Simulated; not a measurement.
# The substitutional impurity Sb_Mg in MgO (Fm-3m) at charge −1, part 2 of 2

One charge state (−1) of a substitutional impurity in MgO (Fm-3m), run in a cell of 54 host atoms with 1 Mg taken out and 1 Sb put in.

Plane-wave PAW DFT, r2SCAN; relaxation and single points of a defect supercell at fixed charge in a uniform background.

So far: Starting point; Geometry, r2SCAN.

### Step 3. Levels and charges at this geometry

Level of this step: plane-wave PAW DFT, r2SCAN; single point of a charged defect supercell on the structure relaxed with r2SCAN; PAW set soft_1.

The relaxed structure is kept and the sampling changed to a 2×2×2 shifted mesh. This run also reports how far each state near the gap is spread.

The sampling is now a 2×2×2 shifted mesh.

The input, qm1.point/input.yaml:

```yaml
crystal:
  checkpoint: "../qm1.relax.run"
  host: checkpoint
total_charge: -1
basis:
  ecutwfc: 500
  xc_grid: 2
hamiltonian:
  xc: r2scan
  pseudopotentials: { kind: paw, paw: { folder: soft_1 } }
kpoints:
  mp_grid: { grid: [2, 2, 2], shift: [0.5, 0.5, 0.5] }
scf:
  occupations: { method: fermi_dirac, width: 0.01 }
  max_iter: 80
output:
  forces: true
  eigenvalues: true
  charged_corrections:
    epsilon: 3.24
    static_epsilon: 10.37
    defect_position: [0.666667, 0.666667, 0.333333]
  eigenstates: { localisation: true }
  populations: true
  band_densities: [{ bands: [v1, v1] }, { bands: [c1, c1] }]
  write_density: true
  write_potential: true
  volumetric_format: npy
checkpoint:
  read: "../qm1.relax.run"
  write: "../qm1.point.run"
  compress: false
  write_wavefunctions: false
  write_every: 100000
```

On the command line:

```sh
$ dft run input.yaml --threads 4 --pin off --max-ram 7536MiB --backend cpu --events-out ev --progress --plain --runs-dir out
```

Numbers of over 12 decimals in the logs are rounded to 6 here.

Log:

```text
[...]
crystal.checkpoint: the structure is that of <dir>, a `relax` run, at its step 17: its result, under r2scan at a charge of -1 e; 54 atoms read, 0 with a starting moment; crystal.structure_sha256 for this input is
[...]
Crystal: 54 atoms, lattice volume = 502.776 Å³
Basis set: ecut = 500 eV, 12675 PW (Γ), exchange–correlation on 144×144×144 points (8 copies of the dense FFT grid, shifted against one another)
Bands: 273, of which v1, the nominal top of the filled ones, is band 219 counted from 1 (218 counted from 0)
Symmetry: 1 space group operations
[...]
k-points: 4 of 8 (time reversal used)
[...]
SCF iter   7: F=-72004.098996 eV  HF=-72004.098996 eV  |F-HF|=2.95e-9  |Δ(HF+E_count)|=   4.16e-9  Δρ=1.57e-6  dr2=9.91e-9  dr2_τ=1.03e-9  ethr=2.28e-11  ⟨swp⟩=14.5  Hψ=8051  notcnv=0
SCF 1 converged in 7 iterations: F = -72004.098996 eV  dr2 = 9.91e-9
[...]
SCF converged after 7 iterations
Free energy (F): -72004.098996 eV
[...]
Internal energy: -72004.098996 eV  (E = F + TS)
E sigma→0 (E₀):  -72004.098996 eV
Fermi energy:    13.537654 eV
[...]
--- Forces (eV/Å), atoms counted from 1 ---
  atom   1  Mg     0.00475407     0.00389349    -0.01669505
  atom   2  O      0.01315537     0.00963795    -0.03871714
  [... 12 atoms left out ...]
  atom  15  Mg     0.00330462    -0.01118688    -0.01200227
  [... 12 atoms left out ...]
  atom  28  O      0.05632967     0.06132100    -0.11443405
  [... 3 atoms left out ...]
  atom  32  O      0.04869742    -0.11574477     0.05854942
  [... 1 atom left out ...]
  atom  34  O      0.08517345     0.03615797     0.03605297
  [... 4 atoms left out ...]
  atom  39  Mg    -0.01168086     0.00341205    -0.00949985
  [... 4 atoms left out ...]
  atom  44  O     -0.11526763     0.05186317     0.05833723
  [... 1 atom left out ...]
  atom  46  O      0.03226451     0.08479593     0.03391836
  [... 3 atoms left out ...]
  atom  50  O      0.03188051     0.03357466     0.08494784
  atom  51  Sb    -0.14496917    -0.14173764    -0.14469485
  [... 1 atom left out ...]
  atom  53  Mg    -0.00977528    -0.00863422     0.00217296
  [... 1 atom left out ...]
  max |Σ_I F_I| component: 5.22e-3 eV/Å
--- Charged-cell corrections in eV (Makov–Payne, q = -1.000 e, ε = 3.240 of the electrons, 10.370 with the ions) ---
[...]
E_corr1          = +0.807157  (monopole, q²α_M/2εL)
  F Makov-Payne    = n/a  (the rows are of the electrons' constant alone; dft place-levels tells what screens the charge)
[...]
--- Band table (eV) ---
[...]
[... further k-points left out ...]
--- Löwdin populations: 54 sites ---
  site symbol       q [e]
     0     Mg      8.4349
     1      O      7.4315
  [... 12 atoms left out ...]
    14     Mg      8.4393
  [... 12 atoms left out ...]
    27      O      7.2920
  [... 3 atoms left out ...]
    31      O      7.2926
  [... 1 atom left out ...]
    33      O      7.3888
  [... 4 atoms left out ...]
    38     Mg      8.4393
  [... 4 atoms left out ...]
    43      O      7.2929
  [... 1 atom left out ...]
    45      O      7.3886
  [... 3 atoms left out ...]
    49      O      7.3873
    50     Sb     14.7517
  [... 1 atom left out ...]
    52     Mg      8.4394
  [... 1 atom left out ...]
  spilling = 0.008631 (of n_electrons = 438.000000)
--- Band densities, each state counted as filled ---
  window                                       electrons  max residual (eV)  cut levels
  bands: [v1, v1]                               2.000000             3.4e-9           0
  bands: [c1, c1]                               2.000000             3.4e-4           0
```

Run time: 57 s. Hardware: 4 threads of Arm Neoverse V2, shared host; peak memory 3.4 GiB; 3.6 min of CPU time.

Under r2SCAN at a 2×2×2 shifted mesh the largest force component on this structure is 0.14 eV/Å, so it isn't at rest in these settings.

States next to the filling edge at the first k-point, on the run's own zero (eigenstates.tsv). The participation number counts the atoms that a state is spread over, of 54; bands count from 0.

```
spin  band  energy (eV)  occupation  participation  largest share on  share
both   213        7.880        2.00           15.2               O50   0.14
both   214        7.886        2.00           14.5                O2   0.14
both   215        8.110        2.00           21.2               O50   0.10
both   216        8.111        2.00           21.3               O34   0.10
both   217        9.956        2.00            7.3              Sb51   0.25
both   218       12.710        2.00            6.5              Sb51   0.35
both   219       14.385        0.00            6.8              Sb51   0.33
both   220       14.410        0.00            6.9              Sb51   0.33
both   221       14.587        0.00           51.3                O6   0.03
both   222       16.331        0.00           47.6               O16   0.04
both   223       16.759        0.00           46.4               O26   0.05
```

Under r2SCAN at the first k-point of a 2×2×2 shifted mesh, the highest filled state is spread over 7 of 54 atoms, and the lowest empty one, 1.68 eV above it, is spread over 7 of 54 atoms.

Löwdin populations of the atoms near the centre, and their excess over far atoms of the same element, which can also hold differences between inequivalent host sites (the log counts sites from 0):

```
atom  distance from the centre (Å)  electrons  excess
Sb51                          0.43     14.752       -
 O50                          2.33      7.387  -0.044
 O34                          2.34      7.389  -0.043
 O46                          2.34      7.389  -0.043
 O32                          2.35      7.293  -0.139
 O28                          2.35      7.292  -0.139
 O44                          2.35      7.293  -0.139
Mg39                          2.89      8.439   0.003
```

Smooth density of the highest filled band in the ac plane at fractional y = 0.667, through the centre, with atoms of Mg and Sb within 0.45 Å of it.

Ten steps, logarithmic in the rise over the least value, from '0' (-0.01 Å⁻³) to '9' (0.19 Å⁻³), each cell a mean:
```
3333333333333333553333333
3333333333333333343333333
3333333333333333333333333
3333333333333333333333333
3333333333333333333333333
3333333333333333333333333
3333333333333333333333333
3333333333333333333333333
3333333333333333333333333
3333333333333333333333333
3333333333333444443333333
3333333333334556554333333
3333333333334577775433333
3333333334443468987543333
3333333444666437999754333
3333334543678757999865433
3333333340689988989975433
3333333334578998756875433
3333333333467999853665433
3333333333346799975444333
3333333333334678876333333
3333333333333457776433333
3333333333333344455433333
3333333333333334134333333
```
Columns run along a (8.9 Å), rows up along c (8.9 Å). Atoms in or near the plane, at fractional coordinates: Mg at (0.01, 0.00), Mg at (0.99, 0.33), Mg at (0.00, 0.67), Mg at (0.33, 0.00), Mg at (0.33, 0.33), Mg at (0.33, 0.67), Mg at (0.66, 0.99), Sb at (0.65, 0.31), Mg at (0.67, 0.66).

Smooth density of the lowest empty band in the ac plane at fractional y = 0.667, through the centre, with atoms of Mg and Sb within 0.45 Å of it.

Values in Å⁻³, 13 rows by 16 columns, each cell a mean:
```
0.00 0.00 0.00 0.00 0.00 0.00 0.00 0.00 0.00 0.00 0.01 0.00 0.00 0.00 0.00 0.00
0.00 0.00 0.00 0.00 0.00 0.00 0.00 0.00 0.00 0.00 0.00 0.00 0.00 0.00 0.00 0.00
0.00 0.00 0.00 0.00 0.00 0.00 0.00 0.00 0.00 0.00 0.00 0.00 0.00 0.00 0.00 0.00
0.00 0.00 0.00 0.00 0.00 0.00 0.00 0.00 0.00 0.00 0.00 0.00 0.00 0.00 0.00 0.00
0.00 0.00 0.00 0.00 0.00 0.00 0.00 0.00 0.00 0.00 0.00 0.00 0.00 0.00 0.00 0.00
0.00 0.00 0.00 0.00 0.00 0.00 0.01 0.01 0.01 0.01 0.00 0.00 0.00 0.00 0.00 0.00
0.00 0.00 0.00 0.00 0.00 0.01 0.02 0.03 0.05 0.04 0.01 0.00 0.00 0.00 0.00 0.00
0.00 0.00 0.00 0.00 0.00 0.01 0.03 0.06 0.09 0.06 0.03 0.00 0.00 0.00 0.00 0.00
0.00 0.00 0.00 0.00 0.00 0.00 0.01 0.04 0.06 0.05 0.06 0.01 0.01 0.00 0.00 0.00
0.00 0.00 0.00 0.00 0.00 0.00 0.00 0.01 0.02 0.01 0.07 0.06 0.06 0.02 0.00 0.00
0.00 0.00 0.00 0.00 0.00 0.00 0.00 0.00 0.00 0.02 0.08 0.13 0.11 0.04 0.01 0.00
0.00 0.00 0.00 0.00 0.00 0.00 0.00 0.00 0.00 0.01 0.04 0.08 0.07 0.03 0.01 0.00
0.00 0.00 0.00 0.00 0.00 0.00 0.00 0.00 0.00 0.00 0.00 0.02 0.02 0.01 0.01 0.00
```
Columns run along a (8.9 Å), rows up along c (8.9 Å). Atoms in or near the plane, at fractional coordinates: Mg at (0.01, 0.00), Mg at (0.99, 0.33), Mg at (0.00, 0.67), Mg at (0.33, 0.00), Mg at (0.33, 0.33), Mg at (0.33, 0.67), Mg at (0.66, 0.99), Sb at (0.65, 0.31), Mg at (0.67, 0.66).

Valence density in the ac plane at fractional y = 0.667, through the centre, with atoms of Mg and Sb within 0.45 Å of it. It is the smooth field of the valence electrons, not physical close to the nuclei.

Ten steps, logarithmic in the rise over the least value, from '_' (0 e/Å³) to '@' (26 e/Å³), each cell a mean:
```
@@%%==________++%%%%==________++%%@@**________..**
==++::________..==++--__________==**==__________..
__________________________________..______________
__________________________________________________
__________________________________________________
..__________..--::____________....____________..::
**::________==##%%==________..****==__________++##
@@**..______--%%@@%%::______..##@@%%==________++@@
@@##--________++%%%%==________==%%@@**________..**
====::__________--==::__________==**++..________..
__________________________________....____________
__________________________________________________
____________________________....__________________
____________..::..______....::::::..__________::::
++..________==##**::____..::==++==::..______..++##
@@++________==%%@@##..__..--**####++::..____..**@@
@@##::______..**@@%%--__..::++##%%##==..______--##
++==..________..++++::____..::++####++::________::
__________________________....::====--..__________
______________________________....::....__________
__________________________________________________
..__________..::..____________....____________..::
**--________--####==________..****==__________==##
@@##::______--%%@@%%::______..##@@%%==________==%%
```
Columns run along a (8.9 Å), rows up along c (8.9 Å). Atoms in or near the plane, at fractional coordinates: Mg at (0.01, 0.00), Mg at (0.99, 0.33), Mg at (0.00, 0.67), Mg at (0.33, 0.00), Mg at (0.33, 0.33), Mg at (0.33, 0.67), Mg at (0.66, 0.99), Sb at (0.65, 0.31), Mg at (0.67, 0.66).

From the caveats of place-levels on the r2SCAN run of this state at a 2×2×2 shifted mesh, each cut to its opening words:

- charge −1: its alignment with the host at atomic sites is doubtful: the cell is too small to show whether the defect's potential has decayed: take a larger one

### Step 4. Outcome

| Quantity | Value |
| --- | --- |
| charge | −1 |
| total moment | none, the run has no spin polarisation |
| energy gained in the first finished relaxation of this state as set up | 4.17 eV, from the randomly displaced start |
| largest displacement from the ideal sites | 0.43 Å |
| neighbours of Sb51 | O 2.18, O 2.18, O 2.18, O 2.59, O 2.60, O 2.60 Å |
| correction by place-levels, image charge and alignment (r2SCAN) | -0.18 eV |
| move of Sb51 off its site | 0.42 Å |
| highest filled state at the first k-point | spread over 7 of 54 atoms |
| lowest empty state at the first k-point | 1.68 eV above it, spread over 7 of 54 atoms |

In words: At charge −1 the cell relaxes by 4.17 eV from its start (a figure that depends in part on that start) in its first finished relaxation; after the last one (r2SCAN) atoms stand up to 0.43 Å from the ideal sites; at the first k-point the highest filled state is spread over 7 of 54 atoms and the lowest empty one lies 1.68 eV above it. place-levels (r2SCAN) holds charge −1 at 0 μB, and puts (0/−1) at 5.52 eV above the valence top, with a gap of 5.68 eV. The energy fell by 4.172 eV from the randomly displaced start; against the sites as typed, Sb51 ends farthest off, by 0.43 Å, once the mean shift is taken out. Against a neutral run at the same places, place-levels reads the difference in charge as narrow (0.85 Å where it is widest against the cell, wide from 1.26 Å); the carrier so read can be that of either run. What this leaves open: the images are only 8.9 Å apart; r2SCAN makes the gap too small and tends to spread out bound carriers; spin–orbit coupling, which can matter with heavy atoms, is left out; force components of up to 0.14 eV/Å remain in a run at the final settings.

[Logs are printed without paths, hosts, clocks, repeated set-up lines and the standing remarks that a program may print on its own settings, such as how far it seeks lower states.]

[Hosts, paths, dates, database ids (printed as entryN), source tags and the programs' standing remarks are cut or masked in the printed files.]

[A defect's name tells the site on which it was built; relaxed atoms can leave that site.]

[For some hosts the program warned that the k-mesh of the response run may be too coarse for force constants and the static dielectric constant; such warnings are not shown here.]
